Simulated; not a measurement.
**O_i (void) in MgF2 (P4_2/mnm), charge 0**

Wanted: the geometry of O_i (void) at charge 0 in MgF2 (P4_2/mnm), and the states that it brings. We take a cell of 72 host atoms with 1 O put in.

Method: plane-wave PAW DFT, PBEsol; relaxation and single points of a defect supercell.

## (1) The structure

The cell holds 73 atoms: 24 Mg, 48 F and 1 O. Its edges and angles: a = 9.279 Å, b = 9.279 Å, c = 9.191 Å, α = 90.0°, β = 90.0°, γ = 90.0°. It derives from MgF2 (space group P4_2/mnm). Nearest the centre at fractional (0.000, 0.250, 0.250): O73 at 0.00 Å, F6 at 1.84 Å, F45 at 1.84 Å, F40 at 1.84 Å, F11 at 1.84 Å, Mg26 at 2.44 Å, Mg8 at 2.44 Å, Mg37 at 2.44 Å.

As a file:

```xyz
73
Lattice="9.2787 0.0000 0.0000 0.0000 9.2787 0.0000 0.0000 0.0000 9.1909" Properties=species:S:1:pos:R:3 pbc="T T T"
Mg    2.3197    2.3197    1.5318
Mg    0.0000    0.0000    0.0000
F     3.2315    3.2315    0.0000
F     3.7276    0.9118    1.5318
F     1.4079    1.4079    0.0000
F     0.9118    3.7276    1.5318
Mg    2.3197    2.3197    4.5955
Mg    0.0000    0.0000    3.0636
F     3.2315    3.2315    3.0636
F     3.7276    0.9118    4.5955
F     1.4079    1.4079    3.0636
F     0.9118    3.7276    4.5955
Mg    2.3197    2.3197    7.6591
Mg    0.0000    0.0000    6.1273
F     3.2315    3.2315    6.1273
F     3.7276    0.9118    7.6591
F     1.4079    1.4079    6.1273
F     0.9118    3.7276    7.6591
Mg    2.3197    6.9591    1.5318
Mg    0.0000    4.6394    0.0000
F     3.2315    7.8709    0.0000
F     3.7276    5.5512    1.5318
F     1.4079    6.0472    0.0000
F     0.9118    8.3669    1.5318
Mg    2.3197    6.9591    4.5955
Mg    0.0000    4.6394    3.0636
F     3.2315    7.8709    3.0636
F     3.7276    5.5512    4.5955
F     1.4079    6.0472    3.0636
F     0.9118    8.3669    4.5955
Mg    2.3197    6.9591    7.6591
Mg    0.0000    4.6394    6.1273
F     3.2315    7.8709    6.1273
F     3.7276    5.5512    7.6591
F     1.4079    6.0472    6.1273
F     0.9118    8.3669    7.6591
Mg    6.9591    2.3197    1.5318
Mg    4.6394    0.0000    0.0000
F     7.8709    3.2315    0.0000
F     8.3669    0.9118    1.5318
F     6.0472    1.4079    0.0000
F     5.5512    3.7276    1.5318
Mg    6.9591    2.3197    4.5955
Mg    4.6394    0.0000    3.0636
F     7.8709    3.2315    3.0636
F     8.3669    0.9118    4.5955
F     6.0472    1.4079    3.0636
F     5.5512    3.7276    4.5955
Mg    6.9591    2.3197    7.6591
Mg    4.6394    0.0000    6.1273
F     7.8709    3.2315    6.1273
F     8.3669    0.9118    7.6591
F     6.0472    1.4079    6.1273
F     5.5512    3.7276    7.6591
Mg    6.9591    6.9591    1.5318
Mg    4.6394    4.6394    0.0000
F     7.8709    7.8709    0.0000
F     8.3669    5.5512    1.5318
F     6.0472    6.0472    0.0000
F     5.5512    8.3669    1.5318
Mg    6.9591    6.9591    4.5955
Mg    4.6394    4.6394    3.0636
F     7.8709    7.8709    3.0636
F     8.3669    5.5512    4.5955
F     6.0472    6.0472    3.0636
F     5.5512    8.3669    4.5955
Mg    6.9591    6.9591    7.6591
Mg    4.6394    4.6394    6.1273
F     7.8709    7.8709    6.1273
F     8.3669    5.5512    7.6591
F     6.0472    6.0472    6.1273
F     5.5512    8.3669    7.6591
O     0.0000    2.3197    2.2977
```

Screening for the image-charge correction: ε∞ = (2.03, 2.03, 2.06), ε0 = (5.73, 5.73, 4.84), from a response run on this crystal (DFPT, PBEsol) at that run's own cell.

The cell's shortest repeat is 9.2 Å.

Spin is on, and the cell's moment is fixed at 2 μB.

## (2) Relaxing the atoms, PBEsol

Random displacements of about 0.05 Å break the site symmetry at the start, so that the relaxation can reach a distorted minimum if there is one. Forces are taken at one point at (¼, ¼, ¼). The moment is locked at 2 μB to get this spin state; other moments, where tried, are runs of their own.

The input, q0_M2.relax/input.yaml:

```yaml
crystal:
  lattice:
    - [4.63936861, 0.0, 0.0]
    - [0.0, 4.63936861, 0.0]
    - [0.0, 0.0, 3.06364118]
  atoms:
    - { symbol: Mg, position: [0.5, 0.5, 0.5] }
    - { symbol: Mg, position: [0.0, 0.0, 0.0] }
    - { symbol: F, position: [0.69653738, 0.69653738, 0.0] }
    - { symbol: F, position: [0.80346262, 0.19653738, 0.5] }
    - { symbol: F, position: [0.30346262, 0.30346262, 0.0] }
    - { symbol: F, position: [0.19653738, 0.80346262, 0.5] }
  supercell: [2, 2, 3]
  defects: [{ interstitial: { symbol: O, position: [0.0, 0.25, 0.25] } }]
basis:
  ecutwfc: 420
  xc_grid: 2
hamiltonian:
  xc: pbesol
  pseudopotentials: { kind: paw, paw: { folder: soft_1 }, xc_functional: pbe }
kpoints:
  mp_grid: { grid: [1, 1, 1], shift: [0.25, 0.25, 0.25] }
magnetization:
  spin_polarized: true
  initial_magnetization: 2
  spin_locking: { lock_magnetization: hard }
scf:
  occupations: { method: fixed }
  max_iter: 60
output:
  forces: true
  charged_corrections: { epsilon: [2.03, 2.03, 2.06], static_epsilon: [5.73, 5.73, 4.84] }
relax:
  f_tol: 0.02
  max_steps: 80
  random_displacement: { amplitude: 0.05, seed: 5285 }
checkpoint:
  write: "../q0_M2.relax.run"
  compress: false
  write_wavefunctions: true
  write_every: 100000
```

Started as:

```console
dft run input.yaml --threads 4 --pin off --max-ram 7536MiB --backend cpu --events-out ev --progress --plain --runs-dir out
```

Numbers of over 12 decimals in the logs are rounded to 6 here.

What it wrote:

```text
[... repeated set-up lines and file paths are left out, and long positions are rounded to six places ...]
Engine: dft, aarch64-unknown-linux-gnu
Pseudopotentials: kind: paw
Pseudopotential: Mg, paw, valence charge 10, recommended cutoff 420 eV (normal), soft_1/Mg.paw
Pseudopotential: F, paw, valence charge 7, recommended cutoff 420 eV (normal), soft_1/F.paw
Pseudopotential: O, paw, valence charge 6, recommended cutoff 420 eV (normal), soft_1/O.paw
Functional definition: PBEsol
  exchange = pbesol_x
  correlation = pbesol_c
Crystal: 73 atoms, lattice volume = 791.292 Å³
Basis set: ecut = 420 eV, 15483 PW (Γ), exchange–correlation on 128×128×128 points (8 copies of the dense FFT grid, shifted against one another)
Bands: 365, of which v1, the nominal top of the filled ones, is band 291 counted from 1 (290 counted from 0)
Symmetry: 1 space group operations
k-points: 1
Non-local potential: Mg, projectors of the file, l = 0: 3, l = 1: 2, l = 2: 1
Non-local potential: F, projectors of the file, l = 0: 2, l = 1: 2, l = 2: 1
Non-local potential: O, projectors of the file, l = 0: 2, l = 1: 2, l = 2: 1
PAW form: soft (Blöchl's): semilocal exchange-correlation on the pseudo side does not see the compensation charge
PAW frozen core: Mg, regenerated for the run's functional, and the local potential with it (the file was generated under x = pbe(κ = 0.804, μ = 0.219515), c = pbe(β = 0.066725))
PAW frozen core: F, regenerated for the run's functional, and the local potential with it (the file was generated under x = pbe(κ = 0.804, μ = 0.219515), c = pbe(β = 0.066725))
PAW frozen core: O, regenerated for the run's functional, and the local potential with it (the file was generated under x = pbe(κ = 0.804, μ = 0.219515), c = pbe(β = 0.066725))
PAW one-centre angular grid: Mg, 110 points (default); XC on 64 Gauss nodes
PAW one-centre angular grid: F, 110 points (default); XC on 64 Gauss nodes
PAW one-centre angular grid: O, 110 points (default); XC on 64 Gauss nodes
Initial density: superposition of atomic densities (chi_scale 0.1, normalization cell, long waves kept (reshape's long-wave potential 0.06 eV rms))
Starting moments: Σ|m| = 2 μB on 73 of 73 sites
Initial wavefunctions: pseudopotential atomic-orbital guess
Functional: x = pbesol(κ = 0.804, μ = 0.123457), c = pbesol(β = 0.046)
SCF iter   1: F=—  HF=-85006.207384 eV  |F-HF|=—  |Δ(HF+E_count)|=         —  Δρ=6.23e-2 (↑6.22e-2 ↓6.23e-2)  dr2=7.69e1  dr2_m=2.14e0  M=2.000 μB ∫|m|=2.151 μB  β_m=0.30  ethr=3.10e-3  ⟨swp⟩=5.0  Hψ=2166  notcnv=0  defer=140
preconditioner: auto → Resta (q_TF=auto, 2.592 Å⁻¹)  ε∞=3.0  [insulator: Δε(μ)=0.636 eV  Ē_g=18.236 eV  n_scr=250 (ndim 8)  ℏωp=26.1 eV  f_vac=0.003  ε∞_Penn≈3.0]
spin=Collinear: Resta preconditioning applied to the charge; magnetization (m = ρ↑ − ρ↓) channel mixes plain (no charge-response kernel on spin).
SCF iter   2: F=—  HF=-84989.024298 eV  |F-HF|=—  |Δ(HF+E_count)|=    1.72e1  Δρ=3.85e-2 (↑3.59e-2 ↓3.85e-2)  dr2=2.84e1  dr2_m=1.51e0  M=2.000 μB ∫|m|=2.126 μB  β_m=0.48  ethr=3.10e-3  ⟨swp⟩=2.5  Hψ=1326  notcnv=0  defer=138
SCF iter   3: F=—  HF=-84982.170777 eV  |F-HF|=—  |Δ(HF+E_count)|=    6.85e0  Δρ=1.32e-2 (↑1.32e-2 ↓1.26e-2)  dr2=4.64e0  dr2_m=2.15e-1  M=2.000 μB ∫|m|=2.093 μB  β_m=0.58  ethr=3.10e-3  ⟨swp⟩=2.5  Hψ=1326  notcnv=0  defer=142
SCF iter   4: F=—  HF=-84981.301019 eV  |F-HF|=—  |Δ(HF+E_count)|=   8.70e-1  Δρ=5.08e-3 (↑3.71e-3 ↓5.08e-3)  dr2=5.18e-1  dr2_m=1.19e-2  M=2.000 μB ∫|m|=2.091 μB  β_m=0.60  ethr=7.97e-4  ⟨swp⟩=3.0  Hψ=1279  notcnv=0  defer=141
SCF iter   5: F=—  HF=-84981.224522 eV  |F-HF|=—  |Δ(HF+E_count)|=   7.65e-2  Δρ=1.59e-3 (↑1.59e-3 ↓1.54e-3)  dr2=6.17e-2  dr2_m=4.61e-4  M=2.000 μB ∫|m|=2.078 μB  β_m=0.65  ethr=8.91e-5  ⟨swp⟩=2.5  Hψ=1042  notcnv=0  defer=143
SCF iter   6: F=—  HF=-84981.238467 eV  |F-HF|=—  |Δ(HF+E_count)|=   1.39e-2  Δρ=5.97e-4 (↑5.21e-4 ↓5.97e-4)  dr2=6.99e-3  dr2_m=1.67e-4  M=2.000 μB ∫|m|=2.076 μB  β_m=0.78  ethr=1.06e-5  ⟨swp⟩=2.5  Hψ=1047  notcnv=0  defer=144
SCF iter   7: F=—  HF=-84981.246711 eV  |F-HF|=—  |Δ(HF+E_count)|=   8.24e-3  Δρ=3.27e-4 (↑2.88e-4 ↓3.27e-4)  dr2=1.69e-3  dr2_m=4.89e-5  M=2.000 μB ∫|m|=2.075 μB  β_m=0.70  ethr=1.20e-6  ⟨swp⟩=2.0  Hψ=991  notcnv=0  defer=144
SCF iter   8: F=—  HF=-84981.246871 eV  |F-HF|=—  |Δ(HF+E_count)|=   1.59e-4  Δρ=8.82e-5 (↑7.07e-5 ↓8.82e-5)  dr2=1.22e-4  dr2_m=5.21e-6  M=2.000 μB ∫|m|=2.075 μB  β_m=0.73  ethr=2.90e-7  ⟨swp⟩=2.0  Hψ=983  notcnv=0  defer=144
SCF iter   9: F=—  HF=-84981.246964 eV  |F-HF|=—  |Δ(HF+E_count)|=   9.38e-5  Δρ=3.23e-5 (↑3.09e-5 ↓3.23e-5)  dr2=1.95e-5  dr2_m=3.73e-7  M=2.000 μB ∫|m|=2.075 μB  β_m=0.75  ethr=2.10e-8  ⟨swp⟩=2.0  Hψ=982  notcnv=0  defer=144
SCF iter  10: F=-84981.246980 eV  HF=-84981.246981 eV  |F-HF|=6.20e-7  |Δ(HF+E_count)|=   1.61e-5  Δρ=1.65e-5 (↑1.49e-5 ↓1.65e-5)  dr2=4.96e-6  dr2_m=3.93e-8  M=2.000 μB ∫|m|=2.075 μB  ethr=1.72e-9  ⟨swp⟩=3.0  Hψ=1736  notcnv=0
SCF 1 converged in 10 iterations: F = -84981.246980 eV  dr2 = 4.96e-6
  greatest PAW one-centre occupation: 1.000 electrons in one spin orbital (limit 2), on the Mg atom at site 25 (counted from 0), in its partial waves of l = 0
relax step   1: F+E_penalty+E_count = -84981.24697999 eV  Δ(F+E_penalty+E_count) = +0.000e0 eV  max|allowed force component| = 4.281e0 eV/Å  Δτ_max = 0.0000 Å  (10 SCF iters, dr2 threshold 1.00e-5 eV, accepted)
[... the SCF cycles and remarks between the steps are left out from here to the last step ...]
relax step   2: F+E_penalty+E_count = -84983.67522314 eV  Δ(F+E_penalty+E_count) = -2.428e0 eV  max|allowed force component| = 1.521e0 eV/Å  Δτ_max = 0.1957 Å  (6 SCF iters, dr2 threshold 1.00e-4 eV, accepted)
relax step   3: F+E_penalty+E_count = -84984.56231155 eV  Δ(F+E_penalty+E_count) = -8.871e-1 eV  max|allowed force component| = 5.152e-1 eV/Å  Δτ_max = 0.2000 Å  (7 SCF iters, dr2 threshold 1.00e-4 eV, accepted)
relax step   4: F+E_penalty+E_count = -84984.69987094 eV  Δ(F+E_penalty+E_count) = -1.376e-1 eV  max|allowed force component| = 3.720e-1 eV/Å  Δτ_max = 0.2000 Å  (7 SCF iters, dr2 threshold 3.05e-5 eV, accepted)
relax step   5: F+E_penalty+E_count = -84984.73049120 eV  Δ(F+E_penalty+E_count) = -3.062e-2 eV  max|allowed force component| = 1.960e-1 eV/Å  Δτ_max = 0.0889 Å  (7 SCF iters, dr2 threshold 1.59e-5 eV, accepted)
relax step   6: F+E_penalty+E_count = -84984.74456426 eV  Δ(F+E_penalty+E_count) = -1.407e-2 eV  max|allowed force component| = 1.265e-1 eV/Å  Δτ_max = 0.0474 Å  (7 SCF iters, dr2 threshold 1.07e-5 eV, accepted)
[...]
relax step  12: F+E_penalty+E_count = -84984.78807309 eV  Δ(F+E_penalty+E_count) = -1.495e-3 eV  max|allowed force component| = 7.015e-2 eV/Å  Δτ_max = 0.0373 Å  (7 SCF iters, dr2 threshold 1.09e-6 eV, accepted)
relax step  13: F+E_penalty+E_count = -84984.79057869 eV  Δ(F+E_penalty+E_count) = -2.506e-3 eV  max|allowed force component| = 1.696e-2 eV/Å  Δτ_max = 0.0187 Å  (7 SCF iters, dr2 threshold 9.93e-7 eV, accepted)
relax step  14: F+E_penalty+E_count = -84984.79057870 eV  Δ(F+E_penalty+E_count) = -1.708e-8 eV  max|allowed force component| = 1.695e-2 eV/Å  Δτ_max = 0.0000 Å  (2 SCF iters, accepted)
relax step  15: F+E_penalty+E_count = -84984.79097446 eV  Δ(F+E_penalty+E_count) = -3.958e-4 eV  max|allowed force component| = 2.134e-2 eV/Å  Δτ_max = 0.0376 Å  (8 SCF iters, accepted)
relax step  16: F+E_penalty+E_count = -84984.79131938 eV  Δ(F+E_penalty+E_count) = -3.449e-4 eV  max|allowed force component| = 9.228e-3 eV/Å  Δτ_max = 0.0043 Å  (6 SCF iters, dr2 threshold 4.55e-7 eV, accepted)
relax step  17: F+E_penalty+E_count = -84984.79131944 eV  Δ(F+E_penalty+E_count) = -5.751e-8 eV  max|allowed force component| = 9.221e-3 eV/Å  Δτ_max = 0.0000 Å  (2 SCF iters, accepted)
relax step  18: F+E_penalty+E_count = -84984.79160797 eV  Δ(F+E_penalty+E_count) = -2.885e-4 eV  max|allowed force component| = 7.213e-3 eV/Å  Δτ_max = 0.0232 Å  (8 SCF iters, accepted)
SCF iter   1: F=—  HF=-84984.757340 eV  |F-HF|=—  |Δ(HF+E_count)|=         —  Δρ=3.11e-3 (↑2.82e-3 ↓3.11e-3)  dr2=3.81e-2  dr2_m=3.79e-2  M=2.000 μB ∫|m|=2.096 μB  β_m=0.30  ethr=6.39e-5  ⟨swp⟩=4.5  Hψ=1346  notcnv=0  defer=142
SCF iter   2: F=—  HF=-84984.769231 eV  |F-HF|=—  |Δ(HF+E_count)|=   1.19e-2  Δρ=2.23e-3 (↑1.97e-3 ↓2.23e-3)  dr2=1.46e-2  dr2_m=2.14e-2  M=2.000 μB ∫|m|=2.096 μB  β_m=0.63  ethr=6.55e-6  ⟨swp⟩=2.5  Hψ=1080  notcnv=0  defer=143
SCF iter   3: F=—  HF=-84984.789933 eV  |F-HF|=—  |Δ(HF+E_count)|=   2.07e-2  Δρ=5.15e-4 (↑1.90e-4 ↓5.15e-4)  dr2=9.46e-4  dr2_m=7.22e-4  M=2.000 μB ∫|m|=2.096 μB  β_m=0.77  ethr=2.51e-6  ⟨swp⟩=2.5  Hψ=1268  notcnv=0  defer=144
SCF iter   4: F=—  HF=-84984.790518 eV  |F-HF|=—  |Δ(HF+E_count)|=   5.85e-4  Δρ=2.85e-4 (↑1.70e-4 ↓2.85e-4)  dr2=9.83e-4  dr2_m=7.24e-5  M=2.000 μB ∫|m|=2.096 μB  β_m=0.66  ethr=1.63e-7  ⟨swp⟩=3.0  Hψ=988  notcnv=0  defer=140
SCF iter   5: F=—  HF=-84984.790336 eV  |F-HF|=—  |Δ(HF+E_count)|=   1.82e-4  Δρ=3.91e-5 (↑2.08e-5 ↓3.91e-5)  dr2=8.80e-6  dr2_m=3.60e-6  M=2.000 μB ∫|m|=2.096 μB  β_m=0.74  ethr=1.63e-7  ⟨swp⟩=2.0  Hψ=984  notcnv=0  defer=138
SCF iter   6: F=—  HF=-84984.792230 eV  |F-HF|=—  |Δ(HF+E_count)|=   1.89e-3  Δρ=2.30e-5 (↑1.30e-5 ↓2.30e-5)  dr2=5.04e-6  dr2_m=6.44e-7  M=2.000 μB ∫|m|=2.096 μB  β_m=0.72  ethr=1.51e-9  ⟨swp⟩=2.5  Hψ=983  notcnv=0  defer=138
SCF iter   7: F=—  HF=-84984.792230 eV  |F-HF|=—  |Δ(HF+E_count)|=   2.70e-7  Δρ=1.07e-5 (↑4.51e-6 ↓1.07e-5)  dr2=9.47e-7  dr2_m=1.79e-7  M=2.000 μB ∫|m|=2.096 μB  β_m=0.76  ethr=8.66e-10  ⟨swp⟩=2.0  Hψ=982  notcnv=0  defer=138
SCF iter   8: F=—  HF=-84984.792230 eV  |F-HF|=—  |Δ(HF+E_count)|=   1.50e-8  Δρ=3.99e-6 (↑2.55e-6 ↓3.99e-6)  dr2=1.63e-7  dr2_m=2.01e-8  M=2.000 μB ∫|m|=2.096 μB  β_m=0.71  ethr=1.63e-10  ⟨swp⟩=2.0  Hψ=980  notcnv=0  defer=138
SCF iter   9: F=-84984.792230 eV  HF=-84984.792230 eV  |F-HF|=3.81e-9  |Δ(HF+E_count)|=   2.05e-8  Δρ=1.11e-6 (↑7.75e-7 ↓1.11e-6)  dr2=1.14e-8  dr2_m=2.97e-9  M=2.000 μB ∫|m|=2.096 μB  ethr=1.72e-11  ⟨swp⟩=3.5  Hψ=1999  notcnv=0
SCF 19 converged in 9 iterations: F = -84984.792230 eV  dr2 = 1.14e-8
relax step  19: F+E_penalty+E_count = -84984.79222987 eV  Δ(F+E_penalty+E_count) = -6.219e-4 eV  max|allowed force component| = 1.275e-2 eV/Å  Δτ_max = 0.0613 Å  (9 SCF iters, accepted)
NSCF: frozen V_eff on 1 k-points
the band table was solved once a step of the walk had ended and its energy, with any forces and stress, was formed, with the checks that follow a solve (3010 applications of the Hamiltonian). They found nothing against the state; [...]
SCF converged after 9 iterations
Stability checked in part: among states of this total moment the steps that led to this state did not find it unstable. No probe was made; neither looks for a lower state of another moment (fixed_total_moment; see scf.lower_state_search)
Magnetization: 2.0000 μB (292.0000 up, 290.0000 down)
Absolute magnetization: 2.0962 μB (∫|ρ↑−ρ↓|, with the PAW one-centre terms)
Spin contamination: 0.0052 ħ² per cell (⟨S²⟩ above its minimum at these occupations)
Per-site moments (μB) at R_I (Å): [(-0.00145142, 0.814053), (-0.000268494, 0.820022), (0.000165992, 0.820673), [... 70 left out ...]
Free energy (F): -84984.792230 eV
Harris-Foulkes:  -84984.792230 eV  (|F-HF|=3.81e-9)
Internal energy: -84984.792230 eV  (E = F + TS)
E sigma→0 (E₀):  -84984.792230 eV
Fermi energy:    3.770674 (↑ 3.137326, ↓ 3.770674) eV
--- Per-component energies (eV) ---
  E_band       = -9848.151507
  E_kinetic    = 11413.155622
  E_local      = -66166.831189  (includes V_loc(G=0)·N_el)
  E_nonlocal   = 8942.527338
  E_hartree    = 23084.494602
  E_xc         = -4377.252401
  E_vxc        = -5653.283025  (∫ρ·V_xc dr)
  E_paw        = -16629.984362  (= ΣΔE_a)
  E_vpaw       = -4552.739737  (= ΣTr[D̂ρ^β])
  E_aug_tail   = 0.030972  (compensation charges beyond the density's cutoff)
  E_ewald      = -41254.418043
  E_core_change = 3.485231  (= ΣΔE_core)
  E_smearing   = -0.000000  (= −TS)
  E_closure    = -0.000000  (closes the sum)
  Σ components = -84984.792230   (vs F -84984.792230, Δ=0.00e0)
--- Forces (eV/Å), atoms counted from 1 ---
  atom   1  Mg     0.00054915    -0.01002914     0.01000725
  atom   2  Mg    -0.00338621     0.00089096     0.00409465
  [... 3 atoms left out ...]
  atom   6  F     -0.00763834    -0.00954804     0.00782361
  [... 1 atom left out ...]
  atom   8  Mg     0.00266223    -0.00010165     0.00112380
  [... 2 atoms left out ...]
  atom  11  F      0.00299249     0.00021480    -0.00685141
  atom  12  F     -0.00171759     0.00078042     0.00171981
  [... 13 atoms left out ...]
  atom  26  Mg     0.00688325     0.00887925     0.00469247
  [... 10 atoms left out ...]
  atom  37  Mg     0.00126830     0.00184520    -0.00160350
  [... 2 atoms left out ...]
  atom  40  F      0.00012217    -0.00014534     0.00177106
  [... 4 atoms left out ...]
  atom  45  F      0.00453656    -0.00171447    -0.00461331
  [... 27 atoms left out ...]
  atom  73  O     -0.01275298     0.00052316    -0.01176993
  max |Σ_I F_I| component: 5.84e-5 eV/Å
--- Band table (eV) ---
  k-point 0 ↑: bands = ["-68.2960", "-68.2899", "-68.2748", "-68.2577", [... 357 left out ...] "17.9709", "18.0338", "18.0939", "18.1363"]
  k-point 0 ↓: bands = ["-68.2968", "-68.2916", "-68.2754", "-68.2584", [... 357 left out ...] "17.9743", "18.0400", "18.1040", "18.1455"]
--- Relaxed structure (19 steps of the walk, 19 accepted, 0 SCFs on fresh bases) ---
  F+E_penalty+E_count = -84984.79222987 eV   max|allowed force component| = 1.275e-2 eV/Å
  atoms:
    - { symbol: Mg, position: [0.249921, 0.246149, 0.162072] }
    - { symbol: Mg, position: [0.000938, -0.005232, -0.003384] }
    [... 3 atoms left out ...]
    - { symbol: F, position: [0.125554, 0.440960, 0.160947] }
    [... 1 atom left out ...]
    - { symbol: Mg, position: [-0.001917, -0.007646, 0.335271] }
    [... 2 atoms left out ...]
    - { symbol: F, position: [0.167155, 0.129352, 0.349570] }
    - { symbol: F, position: [0.096629, 0.399078, 0.495137] }
    [... 13 atoms left out ...]
    - { symbol: Mg, position: [-0.003767, 0.503154, 0.332964] }
    [... 10 atoms left out ...]
    - { symbol: Mg, position: [0.749246, 0.252882, 0.171648] }
    [... 2 atoms left out ...]
    - { symbol: F, position: [0.881708, 0.075715, 0.163014] }
    [... 4 atoms left out ...]
    - { symbol: F, position: [0.825724, 0.368486, 0.342412] }
    [... 27 atoms left out ...]
    - { symbol: O, position: [0.027628, 0.246950, 0.209934] }
```

Wall time 8.1 min (4 threads of Arm Neoverse V1, shared host); peak memory 3.2 GiB.

The steps of the relaxation:

```tsv
step	energy less that of the first step (eV)	largest force component (eV/Å)
1	0.0000	4.2814
2	-2.4282	1.5211
3	-3.3153	0.5152
4	-3.4529	0.3720
5	-3.4835	0.1960
6	-3.4976	0.1265
7	-3.5025	0.1046
8	-3.5078	0.1536
9	-3.5199	0.1478
10	-3.5338	0.1635
11	-3.5396	0.0734
12	-3.5411	0.0702
13	-3.5436	0.0170
14	-3.5436	0.0170
15	-3.5440	0.0213
16	-3.5443	0.0092
17	-3.5443	0.0092
18	-3.5446	0.0072
19	-3.5453	0.0128
```

The atoms that moved most (Å, from the sites as typed, ahead of the random displacement, the mean shift of all atoms taken out):

```tsv
atom	dx	dy	dz	length
O73	0.257	-0.030	-0.365	0.447
F6	0.254	0.362	-0.049	0.445
F11	0.144	-0.210	0.153	0.297
F45	-0.208	0.185	0.087	0.292
F40	-0.185	-0.211	-0.030	0.283
F5	0.064	-0.099	-0.088	0.147
F23	-0.035	0.098	-0.039	0.111
F48	-0.077	-0.026	0.042	0.091
```

The largest force component ends at 0.0128 eV/Å, within the tolerance of 0.02 eV/Å. The energy fell by 3.55 eV, counted from the randomly displaced start.

Neighbours of O73 at the end:

```tsv
atom	distance (Å)
F6	2.066
Mg1	2.109
F11	2.125
F40	2.132
F45	2.503
F5	2.554
Mg37	2.607
Mg8	2.642
F39	2.644
Mg26	2.649
```

(Part 1 of 2 ends here.)

[Logs are printed without paths, hosts, clocks, repeated set-up lines and the standing remarks that a program may print on its own settings, such as how far it seeks lower states.]

[Hosts, paths, dates, database ids (printed as entryN), source tags and the programs' standing remarks are cut or masked in the printed files.]

[A defect's name tells the site on which it was built; relaxed atoms can leave that site.]

[For some hosts the program warned that the k-mesh of the response run may be too coarse for force constants and the static dielectric constant; such warnings are not shown here.]
